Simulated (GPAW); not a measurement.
## Optical spectrum of TiB2, level by level

How far do the settings move the optical read-outs of TiB2?

Main program and level: GPAW 26.7.0; DFT, PBE, plane-wave PAW (GPAW data sets), scalar-relativistic, RPA, optical limit.

### 1. The starting structure

The structure is hexagonal, space group P6/mmm (No. 191). Conventional cell: a = 3.029 Å, b = 3.029 Å, c = 3.228 Å, α = 90.00°, β = 90.00°, γ = 120.00°. Nearest to Ti lie 12 B at 2.38 Å. Nearest to B lie 3 B at 1.75 Å and 6 Ti at 2.38 Å. Farther neighbours are not listed.

### 2. Ground state

First the ground state: is it a metal or has it a gap?

This step: DFT, PBE, plane-wave PAW (GPAW data sets), scalar-relativistic, ground state (GPAW 26.7.0).

Input file gs.py:

```python
from ase import Atoms
from ase.dft.bandgap import bandgap
from gpaw import GPAW, PW, FermiDirac

atoms = Atoms(['Ti', 'B', 'B'],
              cell=[[3.029199999975, 0.000000000000, 0.000000000000],
                    [-1.514599999987, 2.623364153122, 0.000000000000],
                    [0.000000000000, 0.000000000000, 3.228400000000]],
              scaled_positions=[[0.000000000000, 0.000000000000, 0.000000000000],
                                [0.666666666667, 0.333333333333, 0.500000000000],
                                [0.333333333333, 0.666666666667, 0.500000000000]],
              pbc=[True, True, True])
atoms.calc = GPAW(mode=PW(400), xc='PBE', kpts={'size': (8, 8, 7), 'gamma': True},
                  occupations=FermiDirac(0.05), maxiter=150, txt='gs.txt')
print('energy (eV)', atoms.get_potential_energy())
print('Fermi level (eV)', atoms.calc.get_fermi_level())
print('valence electrons', atoms.calc.get_number_of_electrons())
print('gap (eV)', bandgap(atoms.calc, output=None)[0])
print('direct gap (eV)', bandgap(atoms.calc, direct=True, output=None)[0])
atoms.calc.write('gs.gpw')
```

On the command line:

```
> OMP_NUM_THREADS=1 python gs.py
```

Numbers of over 12 decimals in the logs are rounded to 6 here.

What it wrote:

```text
__  _  _
 | _ |_)|_||  |
 |__||  | ||/\| - 26.7.0

Versions:
  Python: 3.12.14
  ASE:    3.29.0
  Numpy:  2.5.5
  Scipy:  1.18.1
  Libxc:  7.0.0

Input parameters:
  mode=PW(ecut=400.0),
  kpts=MonkhorstPack(size=(8, 8, 7), gamma=True),
  maxiter=150,
  occupations=Occupations(name='fermi-dirac', width=0.05, fixmagmom=False),
  xc=XC(name='PBE')

Diagonalizing LCAO Hamiltonian
Converting LCAO to pw mode

         B  B

[...]
| band index |      eig [eV] | occ [0-2] |
|          0 |       -45.458 |     2.000 |
|          1 |       -21.826 |     2.000 |
|          2 |       -21.506 |     2.000 |
[...]
|         13 |        17.240 |     0.000 |
|         14 |        17.240 |     0.000 |

No gap
No difference between direct/indirect transitions

--- standard output ---
energy (eV) -23.140422
Fermi level (eV) 11.539985
valence electrons 18.0
gap (eV) 0.0
direct gap (eV) 0.0
[key lines of the parts left out:]
Converged in 9 steps
Free energy:     -23.140712
dipole moment: (-4.823833, -8.355123, -10.282095)  # |e|*Ang
```

Run time: 4.1 s. Hardware: 1 thread of Intel Xeon 6975P-C (Granite Rapids), shared host; peak memory 0.13 GiB.

Read-outs, printed or worked out from the files:

| Quantity | Value |
| --- | --- |
| energy | -23.14 eV |
| Fermi energy | 11.54 eV |
| electrons | 18 |

There are states at the Fermi level within the smearing, so the occupations stay smeared and the carriers get a Drude term.

### 3. Dielectric function, RPA

Local fields let the induced charge screen the field inside the cell, which as a rule lowers ε, most along directions where the density is uneven.

This step: DFT, PBE, plane-wave PAW (GPAW data sets), scalar-relativistic, RPA, optical limit (GPAW 26.7.0).

Input file df.py:

```python
from gpaw.response.df import DielectricFunction

df = DielectricFunction('full.gpw', frequencies={'type': 'nonlinear', 'domega0': 0.03, 'omega2': 8},
                        ecut=80,
                        eta=0.1,
                        nbands=25,
                        rate=0.1,
                        txt='df.txt')
for direction in ['x', 'z']:
    df.get_dielectric_function(xc='RPA', direction=direction, filename=f'df_{direction}.csv')
```

On the command line:

```
> OMP_NUM_THREADS=1 python df.py
```

What it wrote:

```text
Using integrator: PointIntegrator
NonLinearFrequencyDescriptor(from 0.000 to 87.150 eV, 528 points)
Nonperiodic BCs:  [False False False]
Using integrator: PointIntegrator
NonLinearFrequencyDescriptor(from 0.000 to 87.150 eV, 528 points)
Nonperiodic BCs:  [False False False]
Using integrator: PointIntegrator

Calculating chi0 body with:
    Ground state adapter containing:
    Number of spins: 1
    Number of kpoints: 5832
    Number of irreducible kpoints: 370
    Number of completely occupied states: 6
    Number of partially occupied states: 12

[...]
Integral kind: spectral function wings

Calculating drude chi0 with:
    Number of frequency points:528
    Plasma frequency decay rate: 0.1 eV

    Ground state adapter containing:
    Number of spins: 1
    Number of kpoints: 5832
    Number of irreducible kpoints: 370
    Number of completely occupied states: 6
    Number of partially occupied states: 12

Symmetries of q_c:
    Direct symmetries (Uq -> q): 24
    Indirect symmetries (TUq -> q): 0
In total 24 allowed symmetries.

370 groups of equivalent kpoints. 93.655693% reduction.

Integral kind: intraband
Plasma frequency:
[[3.28-0.j 0.  +0.j 0.  +0.j]
 [0.  +0.j 3.28-0.j 0.  +0.j]
 [0.  +0.j 0.  +0.j 2.82+0.j]]
```

It took 12 s on 1 thread; peak memory 0.31 GiB.

Sum at mesh points, not converged in k. Im ε against photon energy; read off at these points:

| photon energy (eV) | E ∥ x | E ∥ z |
| --- | --- | --- |
| 0.50 | 45.7 | 41.6 |
| 0.91 | 46.0 | 36.6 |
| 1.00 | 43.4 | 32.9 |
| 1.50 | 26.2 | 26.9 |
| 2.00 | 19.5 | 25.1 |
| 2.50 | 14.9 | 15.6 |
| 3.00 | 12.4 | 15.5 |
| 3.50 | 9.90 | 11.7 |
| 4.00 | 9.13 | 11.3 |
| 4.50 | 7.54 | 11.3 |
| 5.00 | 5.76 | 10.2 |
| 5.50 | 6.51 | 9.07 |
| 6.00 | 7.18 | 7.34 |
| 6.50 | 6.40 | 6.48 |
| 7.00 | 6.31 | 6.24 |
| 7.50 | 6.87 | 7.85 |
| 8.00 | 7.79 | 9.79 |
| 8.50 | 7.11 | 8.42 |
| 9.00 | 5.52 | 4.36 |
| 9.50 | 5.58 | 3.22 |
| 10.00 | 5.47 | 2.79 |
| 10.50 | 4.99 | 2.48 |
| 11.00 | 4.81 | 3.20 |
| 11.50 | 5.43 | 3.19 |
| 12.00 | 4.68 | 2.87 |
| 12.50 | 3.45 | 3.27 |
| 13.00 | 3.21 | 2.05 |
| 13.50 | 2.19 | 1.94 |
| 14.00 | 2.18 | 1.29 |
| 14.50 | 1.92 | 1.46 |
| 15.00 | 1.42 | 1.11 |
| 15.50 | 1.34 | 1.04 |
| 16.00 | 1.29 | 0.990 |
| 16.50 | 0.893 | 0.863 |
| 17.00 | 0.895 | 0.773 |
| 17.50 | 0.864 | 0.740 |
| 18.00 | 0.678 | 0.683 |
| 18.50 | 0.613 | 0.674 |
| 19.00 | 0.593 | 0.691 |
| 19.50 | 0.637 | 0.724 |

### 4. Tetrahedron sum

Another way to do the sum over the zone.

Changes to df.py since step 3:

```diff
@@ -6,5 +6,6 @@
                         nbands=25,
+                        integrationmode='tetrahedron integration',
                         rate=0.1,
                         txt='df.txt')
-for direction in ['x', 'z']:
+for direction in ['x']:
     df.get_dielectric_function(xc='RPA', direction=direction, filename=f'df_{direction}.csv')
```

On the command line:

```
> OMP_NUM_THREADS=1 python df.py
```

What it wrote:

```text
Using integrator: TetrahedronIntegrator
NonLinearFrequencyDescriptor(from 0.000 to 87.150 eV, 528 points)
Nonperiodic BCs:  [False False False]
Using integrator: TetrahedronIntegrator
NonLinearFrequencyDescriptor(from 0.000 to 87.150 eV, 528 points)
Nonperiodic BCs:  [False False False]
Using integrator: TetrahedronIntegrator

Calculating chi0 body with:
    Ground state adapter containing:
    Number of spins: 1
    Number of kpoints: 5832
    Number of irreducible kpoints: 370
    Number of completely occupied states: 6
    Number of partially occupied states: 12

[...]
In total 24 allowed symmetries.

370 groups of equivalent kpoints. 93.655693% reduction.

Calculating drude chi0 with:
    Number of frequency points:528
    Plasma frequency decay rate: 0.1 eV

    Ground state adapter containing:
    Number of spins: 1
    Number of kpoints: 5832
    Number of irreducible kpoints: 370
    Number of completely occupied states: 6
    Number of partially occupied states: 12

Symmetries of q_c:
    Direct symmetries (Uq -> q): 24
    Indirect symmetries (TUq -> q): 0
In total 24 allowed symmetries.

370 groups of equivalent kpoints. 93.655693% reduction.

Plasma frequency:
[[1.77+0.j 0.  +0.j 0.  +0.j]
 [0.  +0.j 1.77+0.j 0.  +0.j]
 [0.  +0.j 0.  +0.j 2.31+0.j]]
```

Run time: 11 s. Hardware: 1 thread; peak memory 0.31 GiB.

The tetrahedron sum gives smoother curves; where it departs from the point sum, at least one of the two isn't converged on this mesh.

The runs together. The Im ε by photon energy; read off at these points:

| photon energy (eV) | base run | tetrahedron sum |
| --- | --- | --- |
| 0.50 | 45.7 | 47.0 |
| 0.91 | 46.0 | 51.3 |
| 1.00 | 43.4 | 50.9 |
| 1.50 | 26.2 | 39.4 |
| 2.00 | 19.5 | 25.4 |
| 2.50 | 14.9 | 16.9 |
| 3.00 | 12.4 | 12.5 |
| 3.50 | 9.90 | 10.4 |
| 4.00 | 9.13 | 7.87 |
| 4.50 | 7.54 | 5.73 |
| 5.00 | 5.76 | 5.08 |
| 5.50 | 6.51 | 5.60 |
| 6.00 | 7.18 | 6.62 |
| 6.50 | 6.40 | 6.17 |
| 7.00 | 6.31 | 6.24 |
| 7.50 | 6.87 | 7.15 |
| 8.00 | 7.79 | 8.77 |
| 8.50 | 7.11 | 7.93 |
| 9.00 | 5.52 | 4.63 |
| 9.50 | 5.58 | 3.59 |
| 10.00 | 5.47 | 3.99 |
| 10.50 | 4.99 | 3.98 |
| 11.00 | 4.81 | 4.00 |
| 11.50 | 5.43 | 3.94 |
| 12.00 | 4.68 | 4.51 |
| 12.50 | 3.45 | 4.44 |
| 13.00 | 3.21 | 3.54 |
| 13.50 | 2.19 | 3.10 |
| 14.00 | 2.18 | 2.62 |
| 14.50 | 1.92 | 2.27 |
| 15.00 | 1.42 | 1.83 |
| 15.50 | 1.34 | 1.42 |
| 16.00 | 1.29 | 1.20 |
| 16.50 | 0.893 | 0.998 |
| 17.00 | 0.895 | 0.873 |
| 17.50 | 0.864 | 0.764 |
| 18.00 | 0.678 | 0.720 |
| 18.50 | 0.613 | 0.672 |
| 19.00 | 0.593 | 0.651 |
| 19.50 | 0.637 | 0.620 |

### 5. Carrier damping, 0.01 eV

The carriers' scattering rate is a typed number in the Drude term.

Changes to df.py since step 4:

```diff
@@ -6,4 +6,3 @@
                         nbands=25,
-                        integrationmode='tetrahedron integration',
-                        rate=0.1,
+                        rate=0.01,
                         txt='df.txt')
```

On the command line:

```
> OMP_NUM_THREADS=1 python df.py
```

What it wrote:

```text
Using integrator: PointIntegrator
NonLinearFrequencyDescriptor(from 0.000 to 87.150 eV, 528 points)
Nonperiodic BCs:  [False False False]
Using integrator: PointIntegrator
NonLinearFrequencyDescriptor(from 0.000 to 87.150 eV, 528 points)
Nonperiodic BCs:  [False False False]
Using integrator: PointIntegrator

Calculating chi0 body with:
    Ground state adapter containing:
    Number of spins: 1
    Number of kpoints: 5832
    Number of irreducible kpoints: 370
    Number of completely occupied states: 6
    Number of partially occupied states: 12

[...]
Integral kind: spectral function wings

Calculating drude chi0 with:
    Number of frequency points:528
    Plasma frequency decay rate: 0.01 eV

    Ground state adapter containing:
    Number of spins: 1
    Number of kpoints: 5832
    Number of irreducible kpoints: 370
    Number of completely occupied states: 6
    Number of partially occupied states: 12

Symmetries of q_c:
    Direct symmetries (Uq -> q): 24
    Indirect symmetries (TUq -> q): 0
In total 24 allowed symmetries.

370 groups of equivalent kpoints. 93.655693% reduction.

Integral kind: intraband
Plasma frequency:
[[3.28-0.j 0.  +0.j 0.  +0.j]
 [0.  +0.j 3.28-0.j 0.  +0.j]
 [0.  +0.j 0.  +0.j 2.82+0.j]]
```

It took 12 s on 1 thread; peak memory 0.3 GiB.

The Im ε has structure finer than the step of the table below, so its rows give means over 0.5 eV, whole bins alone (the curve runs from 0.305 to 19.9 eV). Peaks (eV: height): carrier damping, 0.01 eV 0.91: 43.5.

The runs together. The Im ε by photon energy; means over each step:

| photon energy (eV) | base run | carrier damping, 0.01 eV |
| --- | --- | --- |
| 1.0 | 40.0 | 37.8 |
| 1.5 | 25.1 | 24.5 |
| 2.0 | 19.6 | 19.4 |
| 2.5 | 14.8 | 14.6 |
| 3.0 | 12.3 | 12.3 |
| 3.5 | 10.3 | 10.3 |
| 4.0 | 9.11 | 9.08 |
| 4.5 | 7.64 | 7.62 |
| 5.0 | 6.22 | 6.21 |
| 5.5 | 6.64 | 6.62 |
| 6.0 | 7.15 | 7.15 |
| 6.5 | 6.30 | 6.29 |
| 7.0 | 6.17 | 6.16 |
| 7.5 | 6.68 | 6.67 |
| 8.0 | 7.81 | 7.81 |
| 8.5 | 6.98 | 6.98 |
| 9.0 | 5.45 | 5.45 |
| 9.5 | 5.48 | 5.48 |
| 10.0 | 5.42 | 5.41 |
| 10.5 | 5.00 | 5.00 |
| 11.0 | 4.88 | 4.87 |
| 11.5 | 5.32 | 5.32 |
| 12.0 | 4.90 | 4.90 |
| 12.5 | 3.58 | 3.58 |
| 13.0 | 3.08 | 3.08 |
| 13.5 | 2.31 | 2.31 |
| 14.0 | 2.17 | 2.17 |
| 14.5 | 1.91 | 1.91 |
| 15.0 | 1.48 | 1.48 |
| 15.5 | 1.32 | 1.32 |
| 16.0 | 1.23 | 1.23 |
| 16.5 | 0.916 | 0.915 |
| 17.0 | 0.892 | 0.892 |
| 17.5 | 0.843 | 0.843 |
| 18.0 | 0.687 | 0.687 |
| 18.5 | 0.614 | 0.614 |
| 19.0 | 0.606 | 0.606 |
| 19.5 | 0.637 | 0.637 |

### 6. ALDA kernel

The adiabatic LDA kernel adds short-range exchange and correlation to the response; in crystals it binds no excitons.

This step: DFT, PBE, plane-wave PAW (GPAW data sets), scalar-relativistic, linear-response TDDFT with the ALDA kernel, optical limit (GPAW 26.7.0).

Input file df.py:

```python
from gpaw.response.df import DielectricFunction

df = DielectricFunction('full.gpw', frequencies={'type': 'nonlinear', 'domega0': 0.03, 'omega2': 8},
                        ecut=80,
                        eta=0.1,
                        nbands=25,
                        rate=0.1,
                        txt='df.txt')
for direction in ['x']:
    df.get_dielectric_function(xc='ALDA', direction=direction, filename=f'df_{direction}.csv')
```

On the command line:

```
> OMP_NUM_THREADS=1 python df.py
```

What it wrote:

```text
Using integrator: PointIntegrator
NonLinearFrequencyDescriptor(from 0.000 to 87.150 eV, 528 points)
Nonperiodic BCs:  [False False False]
Using integrator: PointIntegrator
NonLinearFrequencyDescriptor(from 0.000 to 87.150 eV, 528 points)
Nonperiodic BCs:  [False False False]
Using integrator: PointIntegrator

Calculating chi0 body with:
    Ground state adapter containing:
    Number of spins: 1
    Number of kpoints: 5832
    Number of irreducible kpoints: 370
    Number of completely occupied states: 6
    Number of partially occupied states: 12

[...]
Integral kind: spectral function wings

Calculating drude chi0 with:
    Number of frequency points:528
    Plasma frequency decay rate: 0.1 eV

    Ground state adapter containing:
    Number of spins: 1
    Number of kpoints: 5832
    Number of irreducible kpoints: 370
    Number of completely occupied states: 6
    Number of partially occupied states: 12

Symmetries of q_c:
    Direct symmetries (Uq -> q): 24
    Indirect symmetries (TUq -> q): 0
In total 24 allowed symmetries.

370 groups of equivalent kpoints. 93.655693% reduction.

Integral kind: intraband
Plasma frequency:
[[3.28-0.j 0.  +0.j 0.  +0.j]
 [0.  +0.j 3.28-0.j 0.  +0.j]
 [0.  +0.j 0.  +0.j 2.82+0.j]]
```

The job ended after 15 s (1 thread; peak memory 0.53 GiB).

The runs together. Table of Im ε by photon energy; read off at these points:

| photon energy (eV) | base run | ALDA kernel |
| --- | --- | --- |
| 1.0 | 43.4 | 43.5 |
| 1.6 | 26.8 | 27.0 |
| 2.0 | 19.5 | 19.7 |
| 3.0 | 12.4 | 12.6 |
| 4.0 | 9.13 | 9.31 |
| 5.0 | 5.76 | 5.96 |
| 6.0 | 7.18 | 7.51 |
| 7.0 | 6.31 | 6.52 |
| 8.0 | 7.79 | 7.98 |
| 9.0 | 5.52 | 5.60 |
| 10.0 | 5.47 | 5.69 |
| 11.0 | 4.81 | 5.07 |
| 12.0 | 4.68 | 4.73 |
| 13.0 | 3.21 | 3.14 |
| 14.0 | 2.18 | 2.16 |
| 15.0 | 1.42 | 1.37 |
| 16.0 | 1.29 | 1.23 |
| 17.0 | 0.895 | 0.874 |
| 18.0 | 0.678 | 0.641 |
| 19.0 | 0.593 | 0.577 |

### 7. Summary of results

**Reading.** The carriers' damping of 0.1 eV is typed, not computed; it shapes the response at the lowest energies. In this version of GPAW the matrix elements of the optical limit are incomplete, which can lower ε − 1 by up to a tenth where first-row anions or d states rule, and shift it by more in d metals. GPAW's carrier term has the form −ωp²/(ω + i·rate)², which damps like twice the rate and fails at low energy, so the curves leave the lowest energies out. In the base run the sum runs over mesh points 0.13 Å⁻¹ apart with no interpolation, so peaks are partly noise of the mesh, and the Drude plasma energy, a sum over the Fermi surface, isn't converged.

[Machine, clock and banner lines and Python warnings are left out of the logs.]

[Logs are printed without paths, hosts, clocks, repeated set-up lines and the standing remarks that a program may print on its own settings, such as how far it seeks lower states.]

[Hosts, paths, dates, database ids (printed as entryN), source tags and the programs' standing remarks are cut or masked in the printed files.]
